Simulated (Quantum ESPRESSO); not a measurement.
# Bands by layer and vacuum level of monolayer T-NbTe2, part 4 of 7

How far below the vacuum do the levels of monolayer T-NbTe2 lie, and where along the normal do they sit? The plain 1×1 cell leaves out the charge-density wave that the real sheet forms. Spin–orbit coupling is left out of the bands unless a step names it.

Quantum ESPRESSO 7.5; DFT, PBEsol, plane waves, ultrasoft GBRV pseudopotentials, scalar-relativistic (the session's first sound run).

So far, work function, upper face (eV): step 5 (planar potential and vacuum level) 4.70.

### Step 6. Bands by layer

The bands are solved at chosen points on the fixed potential, and their plane-wave coefficients give each state's share by layer.

The input, bands.in:

```
&control
  calculation = 'bands'
  prefix = 'pes'
  outdir = './tmp'
  pseudo_dir = './pp'
  verbosity = 'high'
/
&system
  ibrav = 0
  nat = 3
  ntyp = 2
  ecutwfc = 40.0
  ecutrho = 200.0
  occupations = 'smearing'
  nbnd = 21
  smearing = 'fd'
  degauss = 0.00367
/
&electrons
  conv_thr = 1.8e-08
  mixing_beta = 0.3
  electron_maxstep = 120
  mixing_mode = 'local-TF'
  diago_full_acc = .true.
/
ATOMIC_SPECIES
Te 127.6000 te_pbesol_v1.uspp.F.UPF
Nb 92.9064 nb_pbesol_v1.uspp.F.UPF
CELL_PARAMETERS angstrom
 3.720463970 0.000000000 0.000000000
 -1.860231990 3.222014810 0.000000000
 0.000000000 0.000000000 18.636577900
ATOMIC_POSITIONS crystal
Te 0.333333330 0.666666670 0.596074020
Nb 0.000000000 0.000000000 0.500000000
Te 0.666666670 0.333333330 0.403925980
K_POINTS crystal
48
 0.33333333 0.33333333 0.00000000 1
 0.31666667 0.31666667 0.00000000 1
 0.30000000 0.30000000 0.00000000 1
 0.28333333 0.28333333 0.00000000 1
 0.26666667 0.26666667 0.00000000 1
 0.25000000 0.25000000 0.00000000 1
 ! [... 40 more points ...]
 0.36666667 0.26666667 0.00000000 1
 0.35000000 0.30000000 0.00000000 1
```

The run is started by

```bash
OMP_NUM_THREADS=1 mpirun -n 4 pw.x -nk 4 -in bands.in > bands.out
```

What it wrote:

```text
[banner, memory and clock lines left out]
Program PWSCF v.7.5 starts

          URL

     Atomic positions and unit cell read from directory:
     ./tmp/pes.save/

     Message from routine setup:
     using ibrav=0 with symmetry is DISCOURAGED, use correct ibrav instead

     G-vector sticks info

     bravais-lattice index     =            0
     lattice parameter (alat)  =       7.0307  a.u.
     unit-cell volume          =    1507.6044 (a.u.)^3
     number of atoms/cell      =            3
     number of atomic types    =            2
     number of electrons       =        25.00
     number of Kohn-Sham states=           21
     kinetic-energy cutoff     =      40.0000  Ry
     charge density cutoff     =     200.0000  Ry
     Exchange-correlation= SLA  PW   PSX  PSC
                           (   1   4  10   8   0   0   0)

     celldm(1)=   7.030658  celldm(2)=   0.000000  celldm(3)=   0.000000
     celldm(4)=   0.000000  celldm(5)=   0.000000  celldm(6)=   0.000000

     crystal axes: (cart. coord. in units of alat)
               a(1) = (   1.000000   0.000000   0.000000 )
               a(2) = (  -0.500000   0.866025   0.000000 )
               a(3) = (   0.000000   0.000000   5.009208 )

     reciprocal axes: (cart. coord. in units 2 pi/alat)
               b(1) = (  1.000000  0.577351 -0.000000 )
               b(2) = (  0.000000  1.154701  0.000000 )
               b(3) = (  0.000000 -0.000000  0.199632 )

     PseudoPot. # 1 for Te read from file:
     ./pp/te_pbesol_v1.uspp.F.UPF
     Pseudo is Ultrasoft + core correction, Zval =  6.0
     Generated by new atomic code, or converted to UPF format
     Using radial grid of  891 points,  5 beta functions with:
                l(1) =   0
                l(2) =   0
                l(3) =   1
                l(4) =   1
                l(5) =   2
     Q(r) pseudized with  6 coefficients,  rinner =    1.800   1.800   1.800
                                                       1.800   1.800

     PseudoPot. # 2 for Nb read from file:
     ./pp/nb_pbesol_v1.uspp.F.UPF
     Pseudo is Ultrasoft + core correction, Zval = 13.0
     Generated by new atomic code, or converted to UPF format
     Using radial grid of  887 points,  6 beta functions with:
                l(1) =   0
                l(2) =   0
                l(3) =   1
                l(4) =   1
                l(5) =   2
                l(6) =   2
     Q(r) pseudized with  6 coefficients,  rinner =    1.000   1.000   1.000
                                                       1.000   1.000

     atomic species   valence    mass     pseudopotential
     Te                6.00   127.60000     Te( 1.00)
     Nb               13.00    92.90640     Nb( 1.00)

     12 Sym. Ops., with inversion, found

                                    s                        frac. trans.

      isym =  1     identity

 cryst.   s( 1) = (     1          0          0      )
                  (     0          1          0      )
                  (     0          0          1      )

 cart.    s( 1) = (  1.0000000 -0.0000000  0.0000000 )
                  (  0.0000000  1.0000000  0.0000000 )
                  (  0.0000000  0.0000000  1.0000000 )

      isym =  2     180 deg rotation - cart. axis [1,0,0]

 cryst.   s( 2) = (     1          0          0      )
                  (    -1         -1          0      )
                  (     0          0         -1      )

 cart.    s( 2) = (  1.0000000  0.0000000  0.0000000 )
                  (  0.0000000 -1.0000000  0.0000000 )
                  (  0.0000000  0.0000000 -1.0000000 )

      isym =  3     120 deg rotation - cryst. axis [0,0,1]

 cryst.   s( 3) = (     0          1          0      )
                  (    -1         -1          0      )
                  (     0          0          1      )

 cart.    s( 3) = ( -0.5000000 -0.8660258  0.0000000 )
                  (  0.8660250 -0.5000000  0.0000000 )
                  (  0.0000000  0.0000000  1.0000000 )

      isym =  4     120 deg rotation - cryst. axis [0,0,-1]

 cryst.   s( 4) = (    -1         -1          0      )
                  (     1          0          0      )
                  (     0          0          1      )

 cart.    s( 4) = ( -0.5000000  0.8660258  0.0000000 )
                  ( -0.8660250 -0.5000000  0.0000000 )
                  (  0.0000000  0.0000000  1.0000000 )

      isym =  5     180 deg rotation - cryst. axis [0,1,0]

 cryst.   s( 5) = (    -1         -1          0      )
[...]
cart.    s( 5) = ( -0.5000000 -0.8660258  0.0000000 )
[...]
isym =  6     180 deg rotation - cryst. axis [1,1,0]

 cryst.   s( 6) = (     0          1          0      )
[...]
cart.    s( 6) = ( -0.5000000  0.8660258  0.0000000 )
[...]
isym =  7     inversion

 cryst.   s( 7) = (    -1          0          0      )
[...]
cart.    s( 7) = ( -1.0000000  0.0000000  0.0000000 )
[...]
isym =  8     inv. 180 deg rotation - cart. axis [1,0,0]

 cryst.   s( 8) = (    -1          0          0      )
[...]
cart.    s( 8) = ( -1.0000000 -0.0000000  0.0000000 )
[...]
isym =  9     inv. 120 deg rotation - cryst. axis [0,0,1]

 cryst.   s( 9) = (     0         -1          0      )
[...]
cart.    s( 9) = (  0.5000000  0.8660258  0.0000000 )
[...]
isym = 10     inv. 120 deg rotation - cryst. axis [0,0,-1]

 cryst.   s(10) = (     1          1          0      )
[...]
cart.    s(10) = (  0.5000000 -0.8660258  0.0000000 )
[...]
isym = 11     inv. 180 deg rotation - cryst. axis [0,1,0]

 cryst.   s(11) = (     1          1          0      )
                  (     0         -1          0      )
                  (     0          0          1      )

 cart.    s(11) = (  0.5000000  0.8660258  0.0000000 )
                  (  0.8660250 -0.5000000  0.0000000 )
                  (  0.0000000  0.0000000  1.0000000 )

      isym = 12     inv. 180 deg rotation - cryst. axis [1,1,0]

 cryst.   s(12) = (     0         -1          0      )
                  (    -1          0          0      )
                  (     0          0          1      )

 cart.    s(12) = (  0.5000000 -0.8660258  0.0000000 )
                  ( -0.8660250 -0.5000000  0.0000000 )
                  (  0.0000000  0.0000000  1.0000000 )

   Cartesian axes

     site n.     atom                  positions (alat units)
         1        Te     tau(   1) = (  -0.0000000   0.5773500   2.9858588  )
         2        Nb     tau(   2) = (   0.0000000   0.0000000   2.5046040  )
[...]
k(   10) = (   0.1833333   0.3175428   0.0000000), wk =   0.0416667
        k(   11) = (   0.1666667   0.2886753   0.0000000), wk =   0.0416667
        k(   12) = (   0.1500000   0.2598077   0.0000000), wk =   0.0416667
        k(   13) = (   0.1333333   0.2309402   0.0000000), wk =   0.0416667
        k(   14) = (   0.1166667   0.2020727   0.0000000), wk =   0.0416667
        k(   15) = (   0.1000000   0.1732052   0.0000000), wk =   0.0416667
        k(   16) = (   0.0833333   0.1443376   0.0000000), wk =   0.0416667
[...]
cryst. coord.
[...]
k(   41) = (   0.4666667   0.0666667   0.0000000), wk =   0.0416667
        k(   42) = (   0.4500000   0.1000000   0.0000000), wk =   0.0416667
        k(   43) = (   0.4333333   0.1333333   0.0000000), wk =   0.0416667
        k(   44) = (   0.4166667   0.1666667   0.0000000), wk =   0.0416667
        k(   45) = (   0.4000000   0.2000000   0.0000000), wk =   0.0416667
        k(   46) = (   0.3833333   0.2333333   0.0000000), wk =   0.0416667
        k(   47) = (   0.3666667   0.2666667   0.0000000), wk =   0.0416667
        k(   48) = (   0.3500000   0.3000000   0.0000000), wk =   0.0416667

     Dense  grid:    72027 G-vectors     FFT dimensions: (  32,  32, 160)

     Smooth grid:    51531 G-vectors     FFT dimensions: (  30,  30, 144)

     Dynamical RAM for                 wfc:       2.06 MB

     Dynamical RAM for     wfc (w. buffer):       2.06 MB

     Dynamical RAM for           str. fact:       2.20 MB

     Dynamical RAM for           local pot:       0.00 MB

     Dynamical RAM for          nlocal pot:       4.32 MB

     Dynamical RAM for                qrad:       2.27 MB

     Dynamical RAM for          rho,v,vnew:       7.05 MB

     Dynamical RAM for           G-vectors:       4.51 MB

     Dynamical RAM for          h,s,v(r/c):       0.08 MB

     Dynamical RAM for          <psi|beta>:       0.01 MB

     Dynamical RAM for                 psi:       4.13 MB

     Dynamical RAM for                hpsi:       4.13 MB

     Dynamical RAM for                spsi:       4.13 MB

     Dynamical RAM for      wfcinit/wfcrot:       4.14 MB

     Dynamical RAM for           addusdens:      52.48 MB

     The potential is recalculated from file :
     ./tmp/pes.save/charge-density

     negative rho (up, down):  2.218E-03 0.000E+00
     Starting wfcs are   21 randomized atomic wfcs

     Band Structure Calculation
     Davidson diagonalization with overlap

     Computing kpt #:     1  of    12 on this pool

     Computing kpt #:     2  of    12 on this pool

     Computing kpt #:     3  of    12 on this pool

     Computing kpt #:     4  of    12 on this pool

     Computing kpt #:     5  of    12 on this pool

     Computing kpt #:     6  of    12 on this pool

     Computing kpt #:     7  of    12 on this pool

     Computing kpt #:     8  of    12 on this pool

     Computing kpt #:     9  of    12 on this pool

     Computing kpt #:    10  of    12 on this pool

     Computing kpt #:    11  of    12 on this pool

     Computing kpt #:    12  of    12 on this pool

     ethr =  7.20E-11,  avg # of iterations = 53.8

     End of band structure calculation

          k = 0.3333 0.5774 0.0000 (  6501 PWs)   bands (ev):

   -54.9771 -31.1523 -31.1523 -31.0016 -10.2116 -10.2116  -3.8982  -3.7715
    -3.7715  -2.5117  -2.1875  -2.1875   1.4316   1.4717   1.4717   3.3787
     3.3787   5.3332   6.8976   6.8976   7.3604

          k = 0.3167 0.5485 0.0000 (  6469 PWs)   bands (ev):

   -54.9771 -31.1580 -31.1459 -31.0017 -10.2313 -10.2062  -4.0233  -3.7757
    -3.6082  -2.5281  -2.1744  -2.1740   1.3499   1.4001   1.6327   3.1664
     3.5904   5.3552   6.7579   6.8615   7.5430

          k = 0.3000 0.5196 0.0000 (  6459 PWs)   bands (ev):

   -54.9772 -31.1625 -31.1393 -31.0021 -10.2591 -10.2245  -4.1379  -3.7761
    -3.3870  -2.5600  -2.1921  -2.0959   1.2692   1.3405   1.7900   2.9585
     3.7994   5.4169   6.5190   6.8168   7.8631

          k = 0.2833 0.4907 0.0000 (  6459 PWs)   bands (ev):

   -54.9774 -31.1654 -31.1328 -31.0028 -10.2954 -10.2691  -4.1924  -3.7717
    -3.1564  -2.5775  -2.2462  -1.9787   1.1980   1.2933   1.9193   2.7778
     3.9838   5.5130   6.3129   6.7681   7.5968

          k = 0.2667 0.4619 0.0000 (  6459 PWs)   bands (ev):

   -54.9777 -31.1667 -31.1262 -31.0037 -10.3409 -10.3401  -4.1828  -3.7613
    -2.9226  -2.5648  -2.3368  -1.8376   1.1266   1.2571   2.0087   2.6451
     4.1171   5.6393   6.1765   6.7102   7.2866

          k = 0.2500 0.4330 0.0000 (  6457 PWs)   bands (ev):

   -54.9781 -31.1662 -31.1198 -31.0050 -10.4380 -10.3925  -4.1100  -3.7432
    -2.6906  -2.5161  -2.4602  -1.6800   1.0426   1.2304   2.0578   2.5683
     4.1751   5.7883   6.1253   6.6089   7.0664

          k = 0.2333 0.4041 0.0000 (  6445 PWs)   bands (ev):

   -54.9786 -31.1638 -31.1136 -31.0066 -10.5568 -10.4519  -3.9778  -3.7152
    -2.6110  -2.4650  -2.4309  -1.5109   0.9390   1.2116   2.0830   2.5346
     4.1521   5.9288   6.1422   6.4551   6.9534

          k = 0.2167 0.3753 0.0000 (  6435 PWs)   bands (ev):

   -54.9791 -31.1597 -31.1077 -31.0084 -10.6923 -10.5167  -3.7924  -3.6741
    -2.7789  -2.3120  -2.2543  -1.3352   0.8199   1.2004   2.0941   2.5314
     4.0648   5.9298   6.1651   6.4198   6.8531

          k = 0.2000 0.3464 0.0000 (  6429 PWs)   bands (ev):

[...]
3.9377   5.7458   6.1169   6.5603   6.7276

          k = 0.1833 0.3175 0.0000 (  6441 PWs)   bands (ev):

[...]
3.7897   5.5187   5.9784   6.4769   6.8634

          k = 0.1667 0.2887 0.0000 (  6443 PWs)   bands (ev):

[...]
3.6334   5.2948   5.7884   6.2879   7.1174

          k = 0.1500 0.2598 0.0000 (  6433 PWs)   bands (ev):

[...]
3.4788   5.0849   5.5827   6.0995   7.3645

          k = 0.1333 0.2309 0.0000 (  6427 PWs)   bands (ev):

[...]
3.3383   4.8927   5.3809   5.9217   7.3155

          k = 0.1167 0.2021 0.0000 (  6415 PWs)   bands (ev):

[...]
3.3060   4.7198   5.1929   5.7570   7.1253

          k = 0.1000 0.1732 0.0000 (  6395 PWs)   bands (ev):

[...]
3.4973   4.5666   5.0239   5.6056   6.9083

          k = 0.0833 0.1443 0.0000 (  6403 PWs)   bands (ev):

[...]
3.6783   4.4331   4.8770   5.4669   6.6723

[...]
k = 0.4667 0.3464 0.0000 (  6462 PWs)   bands (ev):

[...]
3.8476   4.9026   5.4285   6.3313   7.2655

          k = 0.4500 0.3753 0.0000 (  6459 PWs)   bands (ev):

[...]
3.8805   5.0875   5.5487   6.7419   7.2508

          k = 0.4333 0.4041 0.0000 (  6471 PWs)   bands (ev):

[...]
3.9056   5.3034   5.6532   7.1716   7.1815

          k = 0.4167 0.4330 0.0000 (  6473 PWs)   bands (ev):

[...]
3.9129   5.5483   5.6915   7.0618   7.4936

          k = 0.4000 0.4619 0.0000 (  6485 PWs)   bands (ev):

   -54.9775 -31.1746 -31.1228 -31.0029 -10.3726 -10.1955  -4.5516  -3.7613
    -2.8042  -2.5100  -2.2840  -1.7943   0.7459   1.7546   1.8910   2.9021
     3.8928   5.6428   5.8183   6.9845   7.6678

          k = 0.3833 0.4907 0.0000 (  6481 PWs)   bands (ev):

   -54.9773 -31.1697 -31.1304 -31.0024 -10.3219 -10.1926  -4.4001  -3.7582
    -3.0505  -2.5372  -2.3104  -1.9065   0.9183   1.7091   1.7820   2.9205
     3.8344   5.5377   6.1080   6.9500   7.7823

          k = 0.3667 0.5196 0.0000 (  6485 PWs)   bands (ev):

   -54.9772 -31.1643 -31.1381 -31.0020 -10.2748 -10.1935  -4.2303  -3.7601
    -3.3349  -2.5392  -2.2722  -2.0235   1.0952   1.6364   1.6676   3.0224
     3.7282   5.4299   6.4098   6.9357   7.7415

          k = 0.3500 0.5485 0.0000 (  6487 PWs)   bands (ev):

   -54.9771 -31.1584 -31.1455 -31.0017 -10.2362 -10.1994  -4.0466  -3.7655
    -3.5981  -2.5238  -2.2243  -2.1269   1.2752   1.5529   1.5545   3.1829
     3.5726   5.3573   6.7066   6.9216   7.5225

     XML data file, pseudopotentials, collected wavefunctions

                                        0.00s GPU  (     683 calls)
```

The job ended after 15 s (4 MPI ranks of Intel Xeon 6975P-C (Granite Rapids), shared host).

A(k,E), total over k along the path and E. Zero: Fermi level.

Values in eV⁻¹, 12 rows by 16 columns, each cell a mean:
```
1.18 0.84 0.70 1.18 1.46 0.65 0.21 0.39 1.00 1.04 0.76 0.29 0.32 0.75 1.05 1.19
0.90 1.35 1.48 1.15 0.83 0.57 0.32 0.44 0.96 1.27 1.54 1.62 1.60 1.65 1.68 0.96
2.17 1.89 1.63 1.23 1.42 1.68 2.01 1.84 1.29 0.95 0.59 0.45 0.43 0.46 0.98 2.10
0.16 0.21 0.51 1.00 1.13 1.93 2.78 2.51 1.46 0.96 0.49 0.38 0.45 0.93 0.57 0.17
0.11 0.14 0.35 1.01 1.58 1.63 0.42 0.88 1.88 1.91 1.82 1.79 1.70 0.52 0.15 0.11
0.53 0.97 1.21 1.82 1.96 1.50 2.17 1.76 1.70 1.41 1.58 1.37 1.28 1.76 1.13 0.56
2.53 2.53 2.32 1.10 0.98 1.15 0.82 1.08 0.95 1.05 0.83 1.48 1.61 1.82 2.48 2.50
1.70 1.39 1.79 2.19 1.03 0.22 0.13 0.16 0.53 1.66 1.96 1.03 0.87 0.86 1.18 1.70
1.47 1.32 0.72 0.27 0.72 0.91 0.88 0.90 0.89 0.48 0.78 1.03 0.70 0.74 1.19 1.45
0.11 0.11 0.08 0.06 0.07 0.11 0.16 0.13 0.08 0.06 0.08 0.43 0.89 0.81 0.32 0.12
0.04 0.04 0.03 0.03 0.03 0.03 0.03 0.03 0.03 0.03 0.03 0.05 0.07 0.06 0.05 0.04
0.02 0.02 0.02 0.02 0.02 0.02 0.02 0.02 0.02 0.02 0.02 0.02 0.03 0.03 0.03 0.02
```
Columns: k along the path (Å⁻¹) from 0 to 2.66; rows upwards: E (eV) from -7.7 to 3.07.

A(k,E), top over k along the path and E. Zero: Fermi level.

Values in eV⁻¹, 12 rows by 16 columns, each cell a mean:
```
0.22 0.17 0.15 0.30 0.41 0.20 0.06 0.12 0.29 0.26 0.18 0.06 0.06 0.18 0.23 0.22
0.10 0.13 0.19 0.19 0.19 0.16 0.10 0.13 0.26 0.28 0.24 0.15 0.09 0.10 0.14 0.11
0.27 0.29 0.29 0.27 0.34 0.46 0.66 0.56 0.32 0.20 0.10 0.04 0.03 0.04 0.13 0.26
0.03 0.04 0.08 0.14 0.18 0.33 0.36 0.39 0.26 0.18 0.10 0.09 0.12 0.21 0.11 0.03
0.03 0.03 0.11 0.32 0.43 0.38 0.08 0.20 0.47 0.49 0.42 0.44 0.44 0.14 0.04 0.03
0.15 0.30 0.38 0.47 0.47 0.31 0.45 0.36 0.37 0.33 0.44 0.38 0.35 0.50 0.33 0.15
0.77 0.72 0.62 0.29 0.22 0.21 0.13 0.19 0.19 0.28 0.20 0.35 0.37 0.44 0.71 0.76
0.50 0.40 0.48 0.53 0.22 0.05 0.03 0.03 0.11 0.39 0.53 0.31 0.27 0.27 0.35 0.50
0.44 0.39 0.21 0.06 0.16 0.21 0.20 0.20 0.20 0.11 0.21 0.31 0.24 0.24 0.36 0.43
0.03 0.03 0.02 0.01 0.02 0.02 0.03 0.03 0.02 0.01 0.02 0.12 0.26 0.24 0.09 0.03
0.01 0.01 0.01 0.01 0.01 0.01 0.01 0.01 0.01 0.01 0.01 0.01 0.02 0.02 0.01 0.01
0.01 0.01 0.01 0.00 0.00 0.00 0.00 0.00 0.00 0.00 0.01 0.01 0.01 0.01 0.01 0.01
```
Columns: k along the path (Å⁻¹) from 0 to 2.66; rows upwards: E (eV) from -7.7 to 3.07.

A(k,E), middle over k along the path and E. Zero: Fermi level.

Ten even steps from '0' (0.00 eV⁻¹) to '9' (1.53 eV⁻¹), each cell a mean:
```
520000133210001211221000022135
023222210000000022100011111210
124665210000000011113466665311
874322344310001235688777778998
888654332221112221111111111258
111244321112321100000000002311
000001233349995332100000121000
000000001241113333443322100000
000000111210001212211112100000
000011023211111210111001110000
111101322335653333222222222211
443222011133233111011122222344
012331111210001221112233333210
011013432000000012331000000110
221222232000000013321100000112
011100001332222320001000000010
000000000001111000000110011000
000000000000000000000000000000
000000000000000000000000000000
000000000000000000000000000000
000000000000000000000000000000
000000000000000000000000000000
```
Columns: k along the path (Å⁻¹) from 0 to 2.66; rows upwards: E (eV) from -7.7 to 3.07.

Peaks of A(k,E) at the labelled points: for each region the eleven nearest the zero at most, each over 6 % of that point's highest, and the highest may be left out; weight and spread sum the levels within three half widths or 0.3 eV, so near peaks share levels. Peaks of the spectral function, the first 40 of 51 rows:

```csv
point,weight on,E (eV),A (1/eV),weight near the peak,rms spread of levels (eV)
K,total,-4.12,5.648,3,0.06
K,total,-2.8,3.009,3,0.153
K,total,-2.5,4.677,3,0.153
K,total,1.14,6.306,3,0.019
K,total,3.06,4.289,2,0
K,top,-4.12,1.644,0.881,0.061
K,top,-2.82,1.072,0.907,0.161
K,top,-2.52,1.241,0.907,0.161
K,top,1.16,0.756,0.355,0.012
K,top,3.06,0.783,0.366,0
K,middle,-4.1,0.725,0.364,0.051
K,middle,-2.5,1.228,0.592,0.063
K,middle,1.14,3.26,1.556,0.019
K,middle,3.06,1.682,0.783,0
Γ,total,-4.78,2.151,1,0
Γ,total,-2.2,4.569,3,0.183
Γ,total,-1.84,2.754,3,0.183
Γ,total,0.04,6.484,3,0.011
Γ,total,0.96,4.437,2,0
Γ,top,-4.78,0.484,0.225,0
Γ,top,-2.2,0.671,0.583,0.193
Γ,top,-1.82,0.75,0.583,0.193
Γ,top,0.02,0.695,0.306,0.011
Γ,top,0.96,1.628,0.756,0
Γ,middle,-4.78,0.801,0.373,0
Γ,middle,-2.2,1.86,0.944,0.11
Γ,middle,0.04,2.671,1.256,0.009
Γ,middle,0.94,0.199,0.057,0
M,total,-5.3,2.179,1,0
M,total,-4.12,2.233,1,0
M,total,-3.12,2.334,1,0
M,total,-2.44,2.441,1,0
M,total,-1.92,2.407,1,0
M,total,-0.76,3.494,2,0.074
M,total,1.42,2.345,1,0
M,total,1.9,2.346,1,0
M,top,-5.3,0.629,0.288,0
M,top,-4.12,0.803,0.366,0
M,top,-3.12,0.544,0.23,0
M,top,-2.44,0.551,0.219,0
```

States with weight above 0.08 nearest the zero at K of the zone, within the window kept, -5.3 to 3.1 eV (levels that the program groups as degenerate share a row):

```csv
E (eV),"weight, total","weight, top","weight, middle"
-4.21,1.00,0.32,0.07
-4.09,2.00,0.56,0.29
-2.83,1.00,0.40,0.02
-2.50,2.00,0.51,0.57
1.12,1.00,0.04,0.59
1.16,2.00,0.32,0.96
3.06,2.00,0.37,0.78
```

States with weight above 0.08 nearest the zero at Γ of the zone, within the window kept, -5.3 to 3.1 eV (levels that the program groups as degenerate share a row):

```csv
E (eV),"weight, total","weight, top","weight, middle"
-4.79,1.00,0.23,0.37
-2.21,2.00,0.27,0.86
-1.82,1.00,0.31,0.08
0.02,1.00,0.20,0.24
0.04,2.00,0.10,1.02
0.95,2.00,0.76,0.06
```

States with weight above 0.08 nearest the zero at M of the zone, within the window kept, -5.3 to 3.1 eV (levels that the program groups as degenerate share a row):

```csv
E (eV),"weight, total","weight, top","weight, middle"
-5.31,1.00,0.29,0.14
-4.13,1.00,0.37,0.07
-3.12,1.00,0.23,0.34
-2.45,1.00,0.22,0.19
-1.92,1.00,0.29,0.20
-0.84,1.00,0.17,0.31
-0.69,1.00,0.35,0.07
1.41,1.00,0.01,0.82
1.91,1.00,0.07,0.58
```

[end of part 4 of 7]

[Logs are printed without paths, hosts, clocks, repeated set-up lines and the standing remarks that a program may print on its own settings, such as how far it seeks lower states.]

[Hosts, paths, dates, database ids (printed as entryN), source tags and the programs' standing remarks are cut or masked in the printed files.]

[Maps of the electrostatic potential energy from the unnamed code leave out the sawtooth potential of an applied field or a dipole correction, so their vacuum need not be flat; work functions include it.]
